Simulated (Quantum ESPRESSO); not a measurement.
# KClO2: valence-band photoemission, part 9 of 16

Wanted: projected DOS of KClO2, weighted into photoemission and X-ray emission spectra, at several levels of theory.

Quantum ESPRESSO 7.5; DFT, PBEsol, plane waves, ultrasoft GBRV pseudopotentials, scalar-relativistic (the session's first sound run).

So far. Step 5 (The base run: bands): The path shows an indirect gap of 2.19 eV (valence top at Γ, conduction bottom at Y). The least direct gap is 2.93 eV. Step 6 (With LDA: self-consistent run): At this level the gap is 2.11 eV on the k-mesh of the self-consistent run, which can miss the band edges.

**9. With LDA: bands**

Level of this step: DFT, LDA, plane waves, ultrasoft GBRV pseudopotentials, scalar-relativistic (Quantum ESPRESSO).

The bands are solved at chosen points on the fixed potential.

bands.in reads:

```
&control
  calculation = 'bands'
  prefix = 'pes'
  outdir = './tmp'
  pseudo_dir = './pp'
  verbosity = 'high'
/
&system
  ibrav = 0
  nat = 8
  ntyp = 3
  ecutwfc = 40.0
  ecutrho = 200.0
  occupations = 'smearing'
  nbnd = 48
  smearing = 'fd'
  degauss = 0.00147
/
&electrons
  conv_thr = 4.8e-08
  mixing_beta = 0.5
  electron_maxstep = 120
  diago_full_acc = .true.
/
ATOMIC_SPECIES
K 39.0983 k_lda_v1.4.uspp.F.UPF
Cl 35.4500 cl_lda_v1.4.uspp.F.UPF
O 15.9990 o_lda_v1.2.uspp.F.UPF
CELL_PARAMETERS angstrom
 3.072300000 -3.189900000 0.000000000
 3.072300000 3.189900000 0.000000000
 0.000000000 0.000000000 7.375500000
ATOMIC_POSITIONS crystal
K 0.000000000 0.000000000 0.500000000
K 0.000000000 0.000000000 0.000000000
Cl 0.468610000 0.531390000 0.750000000
Cl 0.531390000 0.468610000 0.250000000
O 0.881600000 0.531000000 0.250000000
O 0.118400000 0.469000000 0.750000000
O 0.531000000 0.881600000 0.750000000
O 0.469000000 0.118400000 0.250000000
K_POINTS crystal
94
 0.00000000 0.00000000 0.00000000 1
 -0.05000000 0.05000000 0.00000000 1
 -0.10000000 0.10000000 0.00000000 1
 -0.15000000 0.15000000 0.00000000 1
 -0.20000000 0.20000000 0.00000000 1
 -0.25000000 0.25000000 0.00000000 1
 ! [... 86 more points ...]
 0.00000000 0.50000000 0.45000000 1
 0.00000000 0.50000000 0.50000000 1
```

Command:

```bash
$ OMP_NUM_THREADS=1 mpirun -n 4 pw.x -nk 4 -in bands.in > bands.out
```

The program printed:

```text
[banner, memory and clock lines left out]
Program PWSCF v.7.5 starts

          URL

     Atomic positions and unit cell read from directory:
     ./tmp/pes.save/

     Message from routine setup:
     using ibrav=0 with symmetry is DISCOURAGED, use correct ibrav instead

     G-vector sticks info

     bravais-lattice index     =            0
     lattice parameter (alat)  =       8.3693  a.u.
     unit-cell volume          =     975.5707 (a.u.)^3
     number of atoms/cell      =            8
     number of atomic types    =            3
     number of electrons       =        56.00
     number of Kohn-Sham states=           48
     kinetic-energy cutoff     =      40.0000  Ry
     charge density cutoff     =     200.0000  Ry
     Exchange-correlation= SLA  PZ   NOGX NOGC
                           (   1   1   0   0   0   0   0)

     celldm(1)=   8.369266  celldm(2)=   0.000000  celldm(3)=   0.000000
     celldm(4)=   0.000000  celldm(5)=   0.000000  celldm(6)=   0.000000

     crystal axes: (cart. coord. in units of alat)
               a(1) = (   0.693705  -0.720259   0.000000 )
               a(2) = (   0.693705   0.720259   0.000000 )
               a(3) = (   0.000000   0.000000   1.665340 )

     reciprocal axes: (cart. coord. in units 2 pi/alat)
               b(1) = (  0.720767 -0.694195  0.000000 )
               b(2) = (  0.720767  0.694195 -0.000000 )
               b(3) = ( -0.000000  0.000000  0.600478 )

     PseudoPot. # 1 for K  read from file:
     ./pp/k_lda_v1.4.uspp.F.UPF
     Pseudo is Ultrasoft + core correction, Zval =  9.0
     Generated by new atomic code, or converted to UPF format
     Using radial grid of  841 points,  6 beta functions with:
                l(1) =   0
                l(2) =   0
                l(3) =   1
                l(4) =   1
                l(5) =   2
                l(6) =   2
     Q(r) pseudized with  6 coefficients,  rinner =    1.500   1.500   1.500
                                                       1.500   1.500

     PseudoPot. # 2 for Cl read from file:
     ./pp/cl_lda_v1.4.uspp.F.UPF
     Pseudo is Ultrasoft + core correction, Zval =  7.0
     Generated by new atomic code, or converted to UPF format
     Using radial grid of  909 points,  6 beta functions with:
                l(1) =   0
                l(2) =   0
                l(3) =   1
                l(4) =   1
                l(5) =   2
                l(6) =   2
     Q(r) pseudized with  8 coefficients,  rinner =    1.300   1.300   1.300
                                                       1.300   1.300

     PseudoPot. # 3 for O  read from file:
     ./pp/o_lda_v1.2.uspp.F.UPF
     Pseudo is Ultrasoft + core correction, Zval =  6.0
     Generated by new atomic code, or converted to UPF format
     Using radial grid of  737 points,  5 beta functions with:
                l(1) =   0
                l(2) =   0
                l(3) =   1
                l(4) =   1
                l(5) =   2
     Q(r) pseudized with  8 coefficients,  rinner =    0.900   0.900   0.900
                                                       0.900   0.900

     atomic species   valence    mass     pseudopotential
     K                 9.00    39.09830     K ( 1.00)
     Cl                7.00    35.45000     Cl( 1.00)
     O                 6.00    15.99900     O ( 1.00)

      8 Sym. Ops., with inversion, found ( 4 have fractional translation)

                                    s                        frac. trans.

      isym =  1     identity

 cryst.   s( 1) = (     1          0          0      )
                  (     0          1          0      )
                  (     0          0          1      )

 cart.    s( 1) = (  1.0000000 -0.0000000  0.0000000 )
                  (  0.0000000  1.0000000  0.0000000 )
                  (  0.0000000  0.0000000  1.0000000 )

      isym =  2     180 deg rotation - cart. axis [0,0,1]

 cryst.   s( 2) = (    -1          0          0      )    f =(  0.0000000 )
                  (     0         -1          0      )       (  0.0000000 )
                  (     0          0          1      )       ( -0.5000000 )

 cart.    s( 2) = ( -1.0000000  0.0000000  0.0000000 )    f =(  0.0000000 )
                  ( -0.0000000 -1.0000000  0.0000000 )       (  0.0000000 )
                  (  0.0000000  0.0000000  1.0000000 )       ( -0.8326701 )

      isym =  3     180 deg rotation - cart. axis [0,1,0]

 cryst.   s( 3) = (     0         -1          0      )    f =(  0.0000000 )
                  (    -1          0          0      )       (  0.0000000 )
                  (     0          0         -1      )       ( -0.5000000 )

 cart.    s( 3) = ( -1.0000000 -0.0000000  0.0000000 )    f =(  0.0000000 )
                  ( -0.0000000  1.0000000  0.0000000 )       (  0.0000000 )
                  (  0.0000000  0.0000000 -1.0000000 )       ( -0.8326701 )

      isym =  4     180 deg rotation - cart. axis [1,0,0]

 cryst.   s( 4) = (     0          1          0      )
                  (     1          0          0      )
                  (     0          0         -1      )

 cart.    s( 4) = (  1.0000000  0.0000000  0.0000000 )
                  (  0.0000000 -1.0000000  0.0000000 )
                  (  0.0000000  0.0000000 -1.0000000 )

      isym =  5     inversion

 cryst.   s( 5) = (    -1          0          0      )
                  (     0         -1          0      )
                  (     0          0         -1      )

 cart.    s( 5) = ( -1.0000000  0.0000000  0.0000000 )
                  ( -0.0000000 -1.0000000  0.0000000 )
                  (  0.0000000  0.0000000 -1.0000000 )

      isym =  6     inv. 180 deg rotation - cart. axis [0,0,1]

 cryst.   s( 6) = (     1          0          0      )    f =(  0.0000000 )
                  (     0          1          0      )       (  0.0000000 )
                  (     0          0         -1      )       ( -0.5000000 )

 cart.    s( 6) = (  1.0000000 -0.0000000  0.0000000 )    f =(  0.0000000 )
                  (  0.0000000  1.0000000  0.0000000 )       (  0.0000000 )
                  (  0.0000000  0.0000000 -1.0000000 )       ( -0.8326701 )

      isym =  7     inv. 180 deg rotation - cart. axis [0,1,0]

 cryst.   s( 7) = (     0          1          0      )    f =(  0.0000000 )
                  (     1          0          0      )       (  0.0000000 )
                  (     0          0          1      )       ( -0.5000000 )

 cart.    s( 7) = (  1.0000000  0.0000000  0.0000000 )    f =(  0.0000000 )
                  (  0.0000000 -1.0000000  0.0000000 )       (  0.0000000 )
                  (  0.0000000  0.0000000  1.0000000 )       ( -0.8326701 )

      isym =  8     inv. 180 deg rotation - cart. axis [1,0,0]

[...]
k(   16) = (   0.0130408   0.6941949   0.0000000), wk =   0.0212766
[...]
cryst. coord.
[...]
k(   87) = (  -0.0000000   0.5000000   0.1500000), wk =   0.0212766
        k(   88) = (  -0.0000000   0.5000000   0.2000000), wk =   0.0212766
        k(   89) = (  -0.0000000   0.5000000   0.2500000), wk =   0.0212766
        k(   90) = (  -0.0000000   0.5000000   0.3000000), wk =   0.0212766
        k(   91) = (  -0.0000000   0.5000000   0.3500000), wk =   0.0212766
        k(   92) = (  -0.0000000   0.5000000   0.4000000), wk =   0.0212766
        k(   93) = (  -0.0000000   0.5000000   0.4500000), wk =   0.0212766
        k(   94) = (  -0.0000000   0.5000000   0.5000000), wk =   0.0212766

     Dense  grid:    46547 G-vectors     FFT dimensions: (  40,  40,  64)

     Smooth grid:    33331 G-vectors     FFT dimensions: (  36,  36,  60)

     Dynamical RAM for                 wfc:       3.05 MB

     Dynamical RAM for     wfc (w. buffer):       3.05 MB

     Dynamical RAM for           str. fact:       2.13 MB

     Dynamical RAM for           local pot:       0.00 MB

     Dynamical RAM for          nlocal pot:       7.89 MB

     Dynamical RAM for                qrad:       3.41 MB

     Dynamical RAM for          rho,v,vnew:       4.47 MB

     Dynamical RAM for           G-vectors:       2.92 MB

     Dynamical RAM for          h,s,v(r/c):       0.42 MB

     Dynamical RAM for          <psi|beta>:       0.09 MB

     Dynamical RAM for                 psi:       6.11 MB

     Dynamical RAM for                hpsi:       6.11 MB

     Dynamical RAM for                spsi:       6.11 MB

     Dynamical RAM for      wfcinit/wfcrot:       6.16 MB

     Dynamical RAM for           addusdens:      34.27 MB

     Check: negative core charge=   -0.000002

     The potential is recalculated from file :
     ./tmp/pes.save/charge-density

     negative rho (up, down):  2.462E-02 0.000E+00
     Starting wfcs are   40 randomized atomic wfcs +    8 random wfcs

     Band Structure Calculation
     Davidson diagonalization with overlap

     Computing kpt #:     1  of    24 on this pool

     Computing kpt #:     2  of    24 on this pool

     Computing kpt #:     3  of    24 on this pool

     Computing kpt #:     4  of    24 on this pool

     Computing kpt #:     5  of    24 on this pool

     Computing kpt #:     6  of    24 on this pool

     Computing kpt #:     7  of    24 on this pool

     Computing kpt #:     8  of    24 on this pool

     Computing kpt #:     9  of    24 on this pool

     Computing kpt #:    10  of    24 on this pool

     Computing kpt #:    11  of    24 on this pool

     Computing kpt #:    12  of    24 on this pool

     Computing kpt #:    13  of    24 on this pool

     Computing kpt #:    14  of    24 on this pool

     Computing kpt #:    15  of    24 on this pool

     Computing kpt #:    16  of    24 on this pool

     Computing kpt #:    17  of    24 on this pool

     Computing kpt #:    18  of    24 on this pool

     Computing kpt #:    19  of    24 on this pool

     Computing kpt #:    20  of    24 on this pool

     Computing kpt #:    21  of    24 on this pool

     Computing kpt #:    22  of    24 on this pool

     Computing kpt #:    23  of    24 on this pool

     Computing kpt #:    24  of    24 on this pool

     ethr =  8.57E-11,  avg # of iterations = 68.8

     End of band structure calculation

          k = 0.0000 0.0000 0.0000 (  4171 PWs)   bands (ev):

   -24.5912 -24.5527 -18.7916 -18.7719 -15.1129 -15.1124  -8.8681  -8.3570
    -8.3004  -8.2583  -8.2265  -8.2178  -8.1355  -7.8421  -3.5873  -3.5425
    -3.5000  -3.3774  -3.0148  -2.0828   1.0470   1.2293   1.2470   1.2897
     1.5207   1.5591   3.9848   4.4900   7.4408   8.9045   9.1714   9.3301
     9.3551   9.7764  10.0514  11.2680  11.5499  11.7985  12.2907  12.5240
    12.6725  13.1006  13.3210  13.4496  13.4720  13.5316  13.7976  15.1719

          k = 0.0000 0.0694 0.0000 (  4183 PWs)   bands (ev):

   -24.5908 -24.5525 -18.7892 -18.7684 -15.1210 -15.1131  -8.8788  -8.3907
    -8.2882  -8.2581  -8.2299  -8.2200  -8.1350  -7.8588  -3.5536  -3.5210
    -3.4796  -3.3479  -3.0014  -2.0829   1.0472   1.2259   1.2323   1.3012
     1.5279   1.5541   3.9707   4.4688   7.4488   8.8499   9.0751   9.2624
     9.3386   9.8018  10.0767  11.3213  11.5842  11.8303  12.0697  12.5265
    12.9278  13.1128  13.2292  13.3045  13.5463  13.7240  13.8225  15.2085

          k = 0.0000 0.1388 0.0000 (  4198 PWs)   bands (ev):

   -24.5899 -24.5520 -18.7822 -18.7586 -15.1377 -15.1220  -8.9098  -8.4721
    -8.2688  -8.2577  -8.2385  -8.2262  -8.1329  -7.9053  -3.4581  -3.4580
    -3.4197  -3.2634  -2.9631  -2.0827   1.0486   1.1920   1.2162   1.3348
     1.5398   1.5491   3.9305   4.4082   7.4649   8.6972   8.8221   9.0664
[...]
k =-0.0000 0.2083 0.0000 (  4186 PWs)   bands (ev):

[...]
k = 0.0000 0.2777 0.0000 (  4184 PWs)   bands (ev):

[...]
k = 0.0000 0.3471 0.0000 (  4164 PWs)   bands (ev):

[...]
k =-0.0000 0.4165 0.0000 (  4172 PWs)   bands (ev):

[...]
k =-0.0000 0.4859 0.0000 (  4152 PWs)   bands (ev):

[...]
k = 0.0000 0.5554 0.0000 (  4148 PWs)   bands (ev):

[...]
k = 0.0000 0.6248 0.0000 (  4140 PWs)   bands (ev):

[...]
k = 0.0000 0.6942 0.0000 (  4148 PWs)   bands (ev):

[...]
k = 0.0026 0.6942 0.0000 (  4144 PWs)   bands (ev):

[...]
k = 0.0052 0.6942 0.0000 (  4148 PWs)   bands (ev):

[...]
k = 0.0078 0.6942 0.0000 (  4148 PWs)   bands (ev):

[...]
k = 0.0104 0.6942 0.0000 (  4148 PWs)   bands (ev):

[...]
k = 0.0130 0.6942 0.0000 (  4148 PWs)   bands (ev):

[...]
k = 0.0156 0.6942 0.0000 (  4148 PWs)   bands (ev):

[...]
k = 0.0183 0.6942 0.0000 (  4152 PWs)   bands (ev):

[...]
k = 0.0209 0.6942 0.0000 (  4152 PWs)   bands (ev):

[...]
k = 0.6947-0.0000 0.0000 (  4148 PWs)   bands (ev):

[...]
k = 0.4863-0.0000 0.0000 (  4136 PWs)   bands (ev):

[...]
k = 0.3473-0.0000 0.0000 (  4186 PWs)   bands (ev):

[...]
k = 0.3473-0.0000 0.3002 (  4158 PWs)   bands (ev):

[...]
k = 0.4863-0.0000 0.3002 (  4166 PWs)   bands (ev):

[...]
k = 0.6947-0.0000 0.3002 (  4156 PWs)   bands (ev):

[...]
k = 0.0209 0.6942 0.3002 (  4148 PWs)   bands (ev):

[...]
k = 0.0183 0.6942 0.3002 (  4152 PWs)   bands (ev):

[...]
k = 0.0156 0.6942 0.3002 (  4152 PWs)   bands (ev):

[...]
k = 0.0130 0.6942 0.3002 (  4152 PWs)   bands (ev):

[...]
k = 0.0104 0.6942 0.3002 (  4148 PWs)   bands (ev):

[...]
k = 0.0078 0.6942 0.3002 (  4148 PWs)   bands (ev):

[...]
13.0167  13.0167  13.3513  13.3513  13.6559  13.6559  14.0894  14.0894

          k = 0.0052 0.6942 0.3002 (  4148 PWs)   bands (ev):

   -24.5615 -24.5615 -18.6581 -18.6581 -15.2874 -15.2874  -9.2794  -9.2794
    -8.3373  -8.3373  -8.2774  -8.2774  -8.1363  -8.1363  -2.5919  -2.5919
    -2.4651  -2.4651  -2.2561  -2.2561   1.1724   1.1724   1.2272   1.2272
     1.8545   1.8545   3.5677   3.5677   6.7167   6.7167   6.7836   6.7836
    10.2941  10.2941  12.2232  12.2232  12.5415  12.5415  12.9679  12.9679
    13.0147  13.0147  13.3546  13.3546  13.6521  13.6521  14.0896  14.0896

          k = 0.0026 0.6942 0.3002 (  4148 PWs)   bands (ev):

   -24.5615 -24.5615 -18.6581 -18.6581 -15.2874 -15.2874  -9.2795  -9.2795
[... further rows ...]
```

Wall time 3.1 min (4 MPI ranks of Arm Neoverse V1, shared host).

Numbers from this step:

| Item | Value |
| --- | --- |
| gap on the path | 2.113 eV |
| least direct gap on the path | 2.848 eV |

The electronic bands at the labelled points (eV, zero at the valence-band maximum; v1 is the highest filled band, c1 the lowest empty one):

```
     point     v4     v3     v2     v1    c1    c2    c3    c4
         Γ  -2.97  -2.93  -0.51   0.00  2.95  4.42  4.68  4.84
   halfway  -2.95  -2.81  -0.76  -0.41  2.81  3.21  3.41  3.53
         Y  -2.69  -2.59  -0.94  -0.80  2.11  2.25  2.30  2.32
   halfway  -2.69  -2.59  -0.94  -0.80  2.12  2.25  2.31  2.32
        C0  -2.68  -2.59  -0.93  -0.80  2.12  2.26  2.31  2.33
jump to Σ0  -2.68  -2.59  -0.93  -0.80  2.12  2.26  2.31  2.33
   halfway  -2.79  -2.63  -0.64  -0.44  3.13  3.51  3.59  3.62
         Γ  -2.97  -2.93  -0.51   0.00  2.95  4.42  4.68  4.84
   halfway  -3.00  -2.98  -0.44  -0.08  3.17  4.22  4.70  4.81
         Z  -3.06  -3.06  -0.27  -0.27  3.70  3.70  4.75  4.75
   halfway  -2.70  -2.70  -0.59  -0.59  3.40  3.40  3.62  3.62
        A0  -2.63  -2.63  -0.92  -0.92  2.23  2.23  2.30  2.30
jump to E0  -2.63  -2.63  -0.92  -0.92  2.23  2.23  2.30  2.30
   halfway  -2.63  -2.63  -0.92  -0.92  2.23  2.23  2.30  2.30
         T  -2.63  -2.63  -0.92  -0.92  2.23  2.23  2.29  2.29
   halfway  -2.67  -2.60  -0.94  -0.85  2.15  2.27  2.29  2.30
         Y  -2.69  -2.59  -0.94  -0.80  2.11  2.25  2.30  2.32
 jump to Γ  -2.97  -2.93  -0.51   0.00  2.95  4.42  4.68  4.84
   halfway  -2.99  -2.89  -0.57  -0.23  3.04  3.62  4.06  4.38
         S  -3.04  -2.87  -0.60  -0.49  2.36  2.85  4.03  4.26
   halfway  -3.04  -2.90  -0.61  -0.53  2.45  2.80  4.11  4.25
         R  -2.97  -2.97  -0.60  -0.60  2.64  2.64  4.22  4.22
```

The two runs compared:

```
                         quantity  this run  base run  difference
             gap on the path (eV)    2.1129    2.1922     -0.0793
least direct gap on the path (eV)    2.8481    2.9321     -0.0840
```

One result that differs is the gap on the path, 2.11 eV against 2.19 eV.

At this level the gap is 2.11 eV on the path.

(Part 9 of 16 ends here.)

[Logs are printed without paths, hosts, clocks, repeated set-up lines and the standing remarks that a program may print on its own settings, such as how far it seeks lower states.]

[Hosts, paths, dates, database ids (printed as entryN), source tags and the programs' standing remarks are cut or masked in the printed files.]

[Maps of the electrostatic potential energy from the unnamed code leave out the sawtooth potential of an applied field or a dipole correction, so their vacuum need not be flat; work functions include it.]

[Peak lists hold at most the 14 tallest peaks of each spectrum; further lines can be left out.]
